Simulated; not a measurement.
# Quasiparticle gap of BaTiO3 (Barioperovskite)

Wanted: the fundamental gap of BaTiO3 (Barioperovskite) with a many-body correction, and what it costs.

Method: LDA, then G0W0 on it, plane waves, PAW.

This is a report of a sequence of runs, with most program output left out.

## (1) Starting point

It takes space group Amm2 (No. 38, orthorhombic). Conventional cell: a = 3.986 Å, b = 5.674 Å, c = 5.690 Å, α = 90.00°, β = 90.00°, γ = 90.00°. Ba has 12 O at 2.77 to 2.92 Å nearest. Nearest to Ti lie 6 O at 1.93 to 2.09 Å. Nearest to O lie 2 Ti at 2.00 Å and 4 Ba at 2.77 to 2.92 Å. O has 2 Ti at 1.93 to 2.09 Å and 4 Ba at 2.81 to 2.84 Å nearest. Farther neighbours and most contacts between anions are not listed.

The cell and positions come from the Crystallography Open Database and are kept as given unless a step says otherwise. Spin-orbit coupling is left out unless a step names it. The default PAW set here is soft_2. Its files were made with PBE.

## (2) Bands along the symmetry lines

The cheap functional maps the bands first; the places of the edges decide which points the dearer methods must see.

This step: DFT, LDA, plane waves, PAW.

Input file input.yaml:

```yaml
crystal:
  lattice:
    - [3.9855, 0.0, 0.0]
    - [0.0, 2.8369, 2.84515]
    - [0.0, -2.8369, 2.84515]
  atoms:
    - { symbol: Ba, position: [0.0, 0.0, 0.0] }
    - { symbol: Ti, position: [0.5, 0.5124, 0.5124] }
    - { symbol: O, position: [0.0, 0.4874, 0.4874] }
    - { symbol: O, position: [0.5, 0.50524, 0.99184] }
    - { symbol: O, position: [0.5, 0.99184, 0.50524] }
kpoints:
  mp_grid: { grid: [6, 6, 6] }
  band_path:
    path:
      - [[0.0, 0.0, 0.0], [0.0, 0.5, 0.5], [0.0, 0.50144773, 0.49855227]]
      - [[0.0, 0.49855227, -0.49855227], [0.0, 0.0, 0.0], [0.5, 0.0, 0.0], [0.5, 0.49855227, -0.49855227]]
      - [[0.5, 0.50144773, 0.49855227], [0.5, 0.5, 0.5], [0.0, 0.5, 0.5]]
      - [[0.0, 0.0, 0.0], [0.0, 0.5, 0.0], [0.5, 0.5, 0.0], [0.5, 0.0, 0.0], [0.5, 0.5, 0.5]]
    npoints: 10
hamiltonian:
  xc: lda
scf:
  occupations: { method: fermi_dirac, width: 0.02 }
  n_extra_bands: 5
output:
  eigenvalues: true
  write_density: true
  write_potential: true
  elf: true
  volumetric_format: npy
```

Run with:

```bash
dft run input.yaml --threads 3 --pin off --max-ram 92160MiB --backend cuda --events-out ev --progress --plain --runs-dir out --devices 1 --max-vram 13GiB
```

It took 5.7 s on 1 × NVIDIA H100 80GB HBM3 (shared by 6 runs) with 3 threads of AMD EPYC 7R13 (Zen 3), shared host; peak memory 0.94 GiB; 3.9 s of CPU time.

This step gave:

```
filled bands         : 20
gap                  : 1.826 eV
valence top at       : T
conduction bottom at : Γ
least direct gap     : 1.989 eV
```

The gap is indirect, with the least direct gap 0.16 eV higher.

Electronic bands along the path, in eV, zero at the top of the highest nominally filled band:

```tsv
point	band 17	band 18	band 19	band 20	band 21	band 22	band 23	band 24
Γ	-1.13	-0.32	-0.21	-0.16	1.83	1.89	2.05	4.11
halfway	-1.49	-1.02	-1.00	-0.47	2.84	2.86	3.11	4.70
Y	-1.64	-0.87	-0.83	-0.10	3.56	3.62	3.97	4.97
halfway	-1.64	-0.87	-0.83	-0.10	3.56	3.62	3.97	4.97
C0	-1.64	-0.87	-0.83	-0.10	3.56	3.62	3.97	4.97
jump to Σ0	-1.64	-0.87	-0.83	-0.10	3.56	3.62	3.97	4.97
halfway	-1.45	-1.05	-0.97	-0.49	2.71	2.97	3.10	4.70
Γ	-1.13	-0.32	-0.21	-0.16	1.83	1.89	2.05	4.11
halfway	-1.56	-1.20	-0.50	-0.50	1.93	2.75	2.79	4.11
Z	-1.82	-1.73	-0.79	-0.74	2.00	3.52	3.60	4.09
halfway	-2.17	-0.93	-0.59	-0.52	3.32	3.73	3.82	5.94
A0	-2.34	-0.05	-0.01	0.00	4.18	4.22	4.24	6.66
jump to E0	-2.34	-0.05	-0.01	0.00	4.18	4.22	4.24	6.66
halfway	-2.34	-0.05	-0.01	0.00	4.18	4.22	4.24	6.66
T	-2.34	-0.05	-0.01	0.00	4.18	4.22	4.24	6.66
halfway	-2.37	-0.52	-0.51	-0.07	3.84	3.87	4.10	6.27
Y	-1.64	-0.87	-0.83	-0.10	3.56	3.62	3.97	4.97
jump to Γ	-1.13	-0.32	-0.21	-0.16	1.83	1.89	2.05	4.11
halfway	-1.45	-1.22	-0.58	-0.47	1.99	2.77	2.83	4.14
S	-1.85	-1.68	-0.79	-0.71	2.05	3.54	3.57	4.14
halfway	-1.36	-1.35	-1.01	-0.48	2.82	3.56	3.66	4.73
R	-1.70	-0.86	-0.84	-0.05	3.58	3.59	3.97	4.84
halfway	-1.39	-1.37	-1.06	-0.48	2.83	3.57	3.69	4.70
Z	-1.82	-1.73	-0.79	-0.74	2.00	3.52	3.60	4.09
halfway	-2.18	-0.92	-0.56	-0.52	3.33	3.77	3.79	5.94
T	-2.34	-0.05	-0.01	0.00	4.18	4.22	4.24	6.66
```

ELF in the ac plane of the conventional cell at fractional y = 0.000, with atoms of Ba and Ti and O within 0.2 Å of it. It is the smooth field of the valence electrons, not physical close to the nuclei.

Ten even steps from '_' (0.01) to '@' (0.87), each cell a mean:
```
__==%%@@**..______--%%@@##::
**%%@@%%==________..**@@@@##
@@@@%%++..__________::##@@@@
##**==..______________::++##
....____________________....
::::..________..________..::
##**==..__::====--..__::++##
@@@@##::::++******==..==%%@@
**%%%%----**--..++**::**%%%%
==##%%==--**--..++++::**%%**
##%%%%==::++******==::**@@%%
@@%%##--..::====--....++%%@@
**++==..______..______::==**
......__________________....
==--::________________..::--
@@%%##--..__________..++##@@
%%@@@@##--________..++%%@@%%
::++@@@@++..______::%%@@%%==
__::%%@@##::______==@@@@++__
```
Columns run along a (4.0 Å), rows up along c (5.7 Å), edges of the conventional cell, whose origin can differ from the input's. Atoms in or near the plane, at fractional coordinates: Ba at (0.00, 0.00), Ti at (0.50, 0.51), O at (0.00, 0.49).

Electrostatic potential energy in the ac plane of the conventional cell at fractional y = 0.000, with atoms of Ba and Ti and O within 0.2 Å of it. With pseudopotentials it is smooth inside the atoms' cores, unlike the true potential.

Ten even steps from '_' (-32 eV) to '@' (14 eV), each cell a mean:
```
____..==##@@@@@@@@%%**--..__
__..--**%%@@@@@@@@@@##==::..
--==++##@@@@@@@@@@@@%%**==--
**##%%@@@@@@@@@@@@@@@@%%####
@@@@@@@@@@@@@@@@@@@@@@@@@@@@
@@@@@@@@@@%%####%%%%@@@@@@@@
@@@@@@@@##++==--==**%%@@@@@@
==**%%%%++::......--##@@%%++
__..**%%==..______::**%%==__
____==##==..______::**##::__
__::**%%++::......--##%%==..
++##@@@@%%++==--==**%%@@%%**
@@@@@@@@@@%%####%%%%@@@@@@@@
@@@@@@@@@@@@@@@@@@@@@@@@@@@@
%%%%%%@@@@@@@@@@@@@@@@@@%%%%
==++**%%@@@@@@@@@@@@@@##**++
..::==**%%@@@@@@@@@@%%++--..
____::++%%@@@@@@@@%%**--..__
____..==##@@@@@@@@%%**::____
```
Columns run along a (4.0 Å; values clipped at the 3rd and 97th percentile), rows up along c (5.7 Å), edges of the conventional cell, whose origin can differ from the input's. Atoms in or near the plane, at fractional coordinates: Ba at (0.00, 0.00), Ti at (0.50, 0.51), O at (0.00, 0.49).

## (3) The quasiparticle correction

Now the one-shot GW correction: screening in the RPA, then the self-energy of the levels asked for.

This step: G0W0 on LDA, plane waves, PAW.

input.yaml, the sections that differ from step 2:

```yaml
kpoints:
  mp_grid: { grid: [4, 4, 4] }
scf:
  occupations: { method: fixed }
gw:
  n_empty_bands: 509
  ecut_chi: 230.0
  qp_bands: [v2, c2]
  qp_kpoints: band_edges
  screening: { model: contour_deformation }
# crystal, hamiltonian: as in step 2
# output: removed
```

The job ended after 55 s (1 × NVIDIA H100 80GB HBM3 (shared by 6 runs) with 3 threads; peak memory 2.1 GiB; 93 s of CPU time).

Numbers from this step:

```yaml
bands_summed: 529
rpa_eps_infinity_on_this_mesh_eigenvalues: 6.481, 6.547, 6.608
plane_waves_in_the_screening_matrix: 485
q_points_in_the_mesh: 64
g0w0_gap_on_the_mesh: 3.471 eV
k_of_the_valence_top: -0.5, -0.5, -0.5
k_of_the_conduction_bottom: 0, 0, 0
starting_gap_on_the_mesh: 1.817 eV
z_at_the_valence_top: 0.7066
z_at_the_conduction_bottom: 0.7301
least_direct_g0w0_gap_on_the_computed_points: 3.646 eV
```

The gap on the mesh goes from 1.82 eV to 3.47 eV, a correction of +1.65 eV. Between the two edge states, bare exchange in place of the xc potential would open the gap by 12.79 eV, and correlation takes back 11.14 eV.

Limits: finite bands, cutoff and mesh; no spin-orbit coupling; coarse k mesh. v1 is the top filled band, c1 the lowest empty one. The levels before and after the correction (eV, zero at the valence-band top of each column):

```tsv
	conduction bottom	valence top
Kohn-Sham	1.82	0.00
G0W0	3.47	0.00
```

```tsv
	level	occupation	energy (eV)
Kohn-Sham	Γ v2	2	-0.209
Kohn-Sham	Γ v1	2	-0.163
Kohn-Sham	Γ c1	0	1.817
Kohn-Sham	Γ c2	0	1.881
Kohn-Sham	(-0.5 -0.5 -0.5) v2	2	-0.010
Kohn-Sham	(-0.5 -0.5 -0.5) v1	2	0.000
Kohn-Sham	(-0.5 -0.5 -0.5) c1	0	4.176
Kohn-Sham	(-0.5 -0.5 -0.5) c2	0	4.217
G0W0	Γ v2	2	-0.215
G0W0	Γ v1	2	-0.175
G0W0	Γ c1	0	3.471
G0W0	Γ c2	0	3.522
G0W0	(-0.5 -0.5 -0.5) v2	2	-0.013
G0W0	(-0.5 -0.5 -0.5) v1	2	0.000
G0W0	(-0.5 -0.5 -0.5) c1	0	5.757
G0W0	(-0.5 -0.5 -0.5) c2	0	5.799
```

Mean over the mesh in bins of 0.25 1/Å. The static inverse dielectric function, diagonal by length of q+G:

```tsv
length of q+G (Å⁻¹)	static inverse dielectric function, diagonal
0.50	0.216
0.76	0.273
1.25	0.397
1.52	0.466
2.03	0.584
2.26	0.632
2.50	0.678
3.00	0.758
3.25	0.789
3.50	0.815
4.00	0.857
4.26	0.875
4.76	0.905
5.01	0.917
5.25	0.928
5.75	0.946
6.00	0.953
6.25	0.960
6.75	0.971
7.01	0.976
7.51	0.983
7.70	0.985
```

The parts of the quasiparticle energy at the two band edges (eV; QP = start + Σx + Σc − Vxc):

```tsv
run	edge	start	Σx	Σc	Vxc	Z	QP
G0W0	valence top	9.88	-25.75	4.44	-20.90	0.71	9.46
G0W0	conduction bottom	11.69	-12.62	-6.70	-20.56	0.73	12.93
```

## (4) What spin-orbit coupling does to the gap

The many-body steps leave out spin-orbit coupling, so its effect is taken from a two-component run, with twice the bands.

This step: DFT, LDA with spin-orbit coupling, plane waves, PAW.

input.yaml, the sections that differ from step 3:

```yaml
kpoints:
  mp_grid: { grid: [6, 6, 6] }
  band_path:
    path:
      - [0.0, 0.0, 0.0]
      - [0.0, 0.5, 0.5]
      - [0.5, 0.0, 0.0]
      - [0.5, 0.49855227, -0.49855227]
      - [0.5, 0.50144773, 0.49855227]
    npoints: 1
scf:
  occupations: { method: fixed }
  n_extra_bands: 10
magnetization:
  noncollinear: true
  spin_orbit: true
output:
  eigenvalues: true
  write_density: true
  write_potential: true
  elf: true
  volumetric_format: npy
# crystal, hamiltonian: as in step 3
# gw: removed
```

It took 8 s on 1 × NVIDIA H100 80GB HBM3 (shared by 6 runs) with 3 threads; peak memory 1.1 GiB.

Numbers from this step:

```yaml
gap: 1.821 eV
valence_top_at: A_0
conduction_bottom_at: Γ
least_direct_gap: 1.954 eV
```

The gap is that of LDA.

With spin-orbit coupling the LDA gap goes from 1.826 eV to 1.821 eV, a change of −0.004 eV, read at the same corners and edge points and on the mesh. Added to the G0W0 gap, 3.471 eV, it gives 3.467 eV.

## (5) What came out

```json
{
 "LDA gap": "1.83 eV, indirect",
 "G0W0 gap on the mesh": "3.47 eV, from k = (-0.500, -0.500, -0.500) to k = Γ",
 "with the spin-orbit change": "3.47 eV",
 "GW settings": "4×4×4 mesh, 509 empty bands, screening to 230 eV",
 "known limits": "not at the basis limit; coarse k mesh"
}
```

In words: The correction moves the gap on the mesh from 1.82 eV to 3.47 eV (+1.65 eV): the valence edge shifts by −0.42 eV and the conduction edge by +1.24 eV on the run's own scale. Z is 0.71 and 0.73 at the edges, as usual for well-defined quasiparticles. The GW step took 55 s, about 9.8 times the 5.7 s of the LDA step. Bands and cutoff are finite, so the gap is not at the basis limit. The miss can reach some tenths of an eV and take either sign; the mesh is an error of its own. The 4×4×4 mesh is coarse for this cell (its supercell is 16 Å along the shortest edge). The RPA ε∞ on it, from the LDA start, is 6.48, 6.55 and 6.61; such meshes misread the long-range screening, most where the gap is narrow.

[Paths, hosts, dates, memory and timing lines, banners, echoed tables and standing remarks are left out of the program output.]

[Logs are printed without paths, hosts, clocks, repeated set-up lines and the standing remarks that a program may print on its own settings, such as how far it seeks lower states.]

[Runs of the session that timed out or met a known fault of the program may be left out.]

[Cells called generated may have been cut or substituted from an entry of the Crystallography Open Database or the Materials Project.]

[Hosts, paths, dates, database ids (printed as entryN), source tags and the programs' standing remarks are cut or masked in the printed files.]
